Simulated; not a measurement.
# The complex V_Al-Bi_N in AlN (F-43m) at charge −3, part 2 of 2

Aim: the structure, spin and electronic states of V_Al-Bi_N in AlN (F-43m) with charge −3. The model is a cell of 54 host atoms with 1 site emptied and Bi put on another atom's site.

Plane-wave PAW DFT, r2SCAN; relaxation and single points of a defect supercell at fixed charge in a uniform background.

So far: The starting structure; Geometry, r2SCAN.

## Step 3: Levels and charges at this geometry

Level of this step: plane-wave PAW DFT, r2SCAN; single point of a charged defect supercell on the structure relaxed with r2SCAN; PAW set soft_1.

The relaxed structure is kept and the sampling changed to a 2×2×2 shifted mesh. This run also reports how far each state near the gap is spread.

The sampling is now a 2×2×2 shifted mesh.

qm3.point/input.yaml

```yaml
crystal:
  checkpoint: "../qm3.relax.run"
  host: checkpoint
total_charge: -3
basis:
  ecutwfc: 500
  xc_grid: 2
hamiltonian:
  xc: r2scan
  pseudopotentials: { kind: paw, paw: { folder: soft_1 } }
kpoints:
  mp_grid: { grid: [2, 2, 2], shift: [0.5, 0.5, 0.5] }
scf:
  occupations: { method: fermi_dirac, width: 0.01 }
  max_iter: 80
output:
  forces: true
  eigenvalues: true
  charged_corrections:
    epsilon: 4.64
    static_epsilon: 8.51
    defect_position: [0.375, 0.541667, 0.708333]
  eigenstates: { localisation: true }
  populations: true
checkpoint:
  read: "../qm3.relax.run"
  write: "../qm3.point.run"
  compress: false
  write_wavefunctions: false
  write_every: 100000
```

The run is started by

```sh
$ dft run input.yaml --threads 4 --pin off --max-ram 7536MiB --backend cpu --events-out ev --progress --plain --runs-dir out
```

Numbers of over 12 decimals in the logs are rounded to 6 here.

The log of the run:

```text
[...]
crystal.checkpoint: the structure is that of <dir>, a `relax` run, at its step 12: its result, under r2scan at a charge of -3 e; 53 atoms read, 0 with a starting moment; crystal.structure_sha256 for this input is
[...]
Crystal: 53 atoms, lattice volume = 563.102 Å³
Basis set: ecut = 500 eV, 14331 PW (Γ), exchange–correlation on 144×144×144 points (8 copies of the dense FFT grid, shifted against one another)
Bands: 166, of which v1, the nominal top of the filled ones, is band 113 counted from 1 (112 counted from 0)
Symmetry: 1 space group operations
[...]
k-points: 4 of 8 (time reversal used)
[...]
SCF iter   7: F=-36513.247703 eV  HF=-36513.247703 eV  |F-HF|=1.07e-8  |Δ(HF+E_count)|=   2.56e-7  Δρ=3.91e-6  dr2=7.28e-8  dr2_τ=6.46e-9  ethr=4.42e-11  ⟨swp⟩=11.0  Hψ=3726  notcnv=0
SCF 1 converged in 7 iterations: F = -36513.247703 eV  dr2 = 7.28e-8
[...]
SCF converged after 7 iterations
Free energy (F): -36513.247703 eV
[...]
Internal energy: -36513.247703 eV  (E = F + TS)
E sigma→0 (E₀):  -36513.247703 eV
Fermi energy:    10.881732 eV
[...]
--- Forces (eV/Å), atoms counted from 1 ---
  atom   1  Al     0.06301204     0.03389140     0.05072237
  atom   2  N     -0.04342212    -0.03810967    -0.03613289
  [... 10 atoms left out ...]
  atom  13  Al     0.03855065     0.15949005    -0.03475511
  [... 4 atoms left out ...]
  atom  18  N     -0.12624126     0.02908454     0.34827738
  [... 6 atoms left out ...]
  atom  25  Al    -0.10789450     0.08378245     0.06966207
  [... 3 atoms left out ...]
  atom  29  Al     0.07132853     0.10285910     0.07268817
  atom  30  Bi    -0.15758216    -0.21146435    -0.15959010
  atom  31  Al     0.05015776     0.09711918     0.00166799
  [... 2 atoms left out ...]
  atom  34  N      0.34877630     0.02816788    -0.12318777
  atom  35  N     -0.10800244    -0.14189561    -0.11052390
  [... 10 atoms left out ...]
  atom  46  Al     0.07050754     0.08368213    -0.10915373
  [... 5 atoms left out ...]
  atom  52  Al     0.00059415     0.09656873     0.05124879
  [... 1 atom left out ...]
  max |Σ_I F_I| component: 1.78e-2 eV/Å
--- Charged-cell corrections in eV (Makov–Payne, q = -3.000 e, ε = 4.640 of the electrons, 8.510 with the ions) ---
[...]
E_corr1          = +4.884539  (monopole, q²α_M/2εL)
  F Makov-Payne    = n/a  (the rows are of the electrons' constant alone; dft place-levels tells what screens the charge)
[...]
--- Band table (eV) ---
[...]
[... further k-points left out ...]
--- Löwdin populations: 53 sites ---
  site symbol       q [e]
     0     Al      1.9156
     1      N      6.0688
  [... 10 atoms left out ...]
    12     Al      1.9358
  [... 4 atoms left out ...]
    17      N      6.1545
  [... 6 atoms left out ...]
    24     Al      2.2654
  [... 3 atoms left out ...]
    28     Al      2.2771
    29     Bi     14.7955
    30     Al      1.9371
  [... 2 atoms left out ...]
    33      N      6.1545
    34      N      6.1500
  [... 10 atoms left out ...]
    45     Al      2.2653
  [... 5 atoms left out ...]
    51     Al      1.9370
  [... 1 atom left out ...]
  spilling = 0.008646 (of n_electrons = 226.000000)
```

Run time: 44 s. Hardware: 4 threads of Arm Neoverse V1, shared host; peak memory 2.6 GiB.

Under r2SCAN at a 2×2×2 shifted mesh the largest force component on this structure is 0.35 eV/Å, so it isn't at rest in these settings.

States next to the filling edge at the first k-point, on the run's own zero (eigenstates.tsv). The participation number counts the atoms that a state is spread over, of 53; bands count from 0.

```csv
spin,band,energy (eV),occupation,participation,largest share on,share
both,107,6.981,2.00,14.2,N35,0.15
both,108,7.548,2.00,7.7,N35,0.30
both,109,7.856,2.00,7.7,N18,0.22
both,110,9.862,2.00,8.9,Bi30,0.21
both,111,10.102,2.00,9.4,Bi30,0.22
both,112,10.351,2.00,9.8,Bi30,0.19
both,113,11.962,0.00,43.5,Al36,0.04
both,114,12.097,0.00,45.5,Al29,0.04
both,115,12.158,0.00,46.5,Al29,0.04
both,116,12.553,0.00,47.7,N2,0.03
both,117,12.833,0.00,41.2,Al29,0.06
```

Under r2SCAN at the first k-point of a 2×2×2 shifted mesh, the highest filled state is spread over 10 of 53 atoms, and the lowest empty one, 1.61 eV above it, is spread over 43 of 53 atoms.

Valence electrons by atom (Löwdin), nearest atoms first, with the excess over far atoms of the same element, which can also hold differences between inequivalent host sites (the log counts sites from 0):

```csv
atom,distance from the centre (Å),electrons,excess
Bi30,0.18,14.795,-
Al29,2.42,2.277,0.358
Al25,2.43,2.265,0.346
Al46,2.43,2.265,0.346
N35,2.73,6.150,0.078
N18,2.74,6.154,0.082
N34,2.74,6.154,0.082
Al31,3.20,1.937,0.018
```

From the caveats of place-levels on the r2SCAN run of this state at a 2×2×2 shifted mesh, each cut to its opening words:

- charge −3: it parts from the run at its places by a charge that spreads by about 1.6 Å along one vector (1.3 Å or more is wide), by its potential at epsilon 4.64, taken [...]
- charge −3: a band-filling correction moves a carrier to the host's band edge, which changes its energy by -0.602 eV
- charge −3: its alignment with the host at atomic sites is doubtful: the mean over the far sites moves by +0.1333 eV from their farther parts to their nearer, more than [...]
- charge −3: its displacements don't fall off away from the defect: farther atoms stand 0.018 Å off the host's places

## Step 4: Outcome

* charge: −3
* total moment: none, the run has no spin polarisation
* energy gained in the first finished relaxation of this state as set up: 15.84 eV, from the randomly displaced start
* largest displacement from the ideal sites: 1.13 Å
* atoms nearest to the centre: Bi 0.18, Al 2.42, Al 2.43, Al 2.43, N 2.73, N 2.74, N 2.74 Å
* highest filled state at the first k-point: spread over 10 of 53 atoms
* lowest empty state at the first k-point: 1.61 eV above it, spread over 43 of 53 atoms

At charge −3 the cell relaxes by 15.84 eV from its start (a figure that depends in part on that start) in its first finished relaxation; after the last one (r2SCAN) atoms stand up to 1.13 Å from the ideal sites; at the first k-point the highest filled state is spread over 10 of 53 atoms and the lowest empty one lies 1.61 eV above it. place-levels (r2SCAN) holds charge −3 at 0 μB (lowest) and 2 μB (0.84 eV over the lowest), and puts (−2/−3) at 4.14 eV (with band filling) above the valence top, with a gap of 3.92 eV. The energy fell by 15.842 eV from the randomly displaced start; against the sites as typed, Bi30 ends farthest off, by 1.13 Å. Against a neutral run at the same places, place-levels reads the difference in charge as wide (1.56 Å where it is widest against the cell, wide from 1.31 Å); the carrier so read can be that of either run. Under r2SCAN at a 2×2×2 shifted mesh, the place-levels run that reads this state adds a band-filling term of -0.60 eV, which it does where it finds carriers beyond a band edge of the host. What this leaves open: r2SCAN makes the gap too small and tends to spread out bound carriers; spin–orbit coupling, which can matter with heavy atoms, is left out; force components of up to 0.35 eV/Å remain in a run at the final settings.

[Logs are printed without paths, hosts, clocks, repeated set-up lines and the standing remarks that a program may print on its own settings, such as how far it seeks lower states.]

[Hosts, paths, dates, database ids (printed as entryN), source tags and the programs' standing remarks are cut or masked in the printed files.]

[A defect's name tells the site on which it was built; relaxed atoms can leave that site.]

[For some hosts the program warned that the k-mesh of the response run may be too coarse for force constants and the static dielectric constant; such warnings are not shown here.]
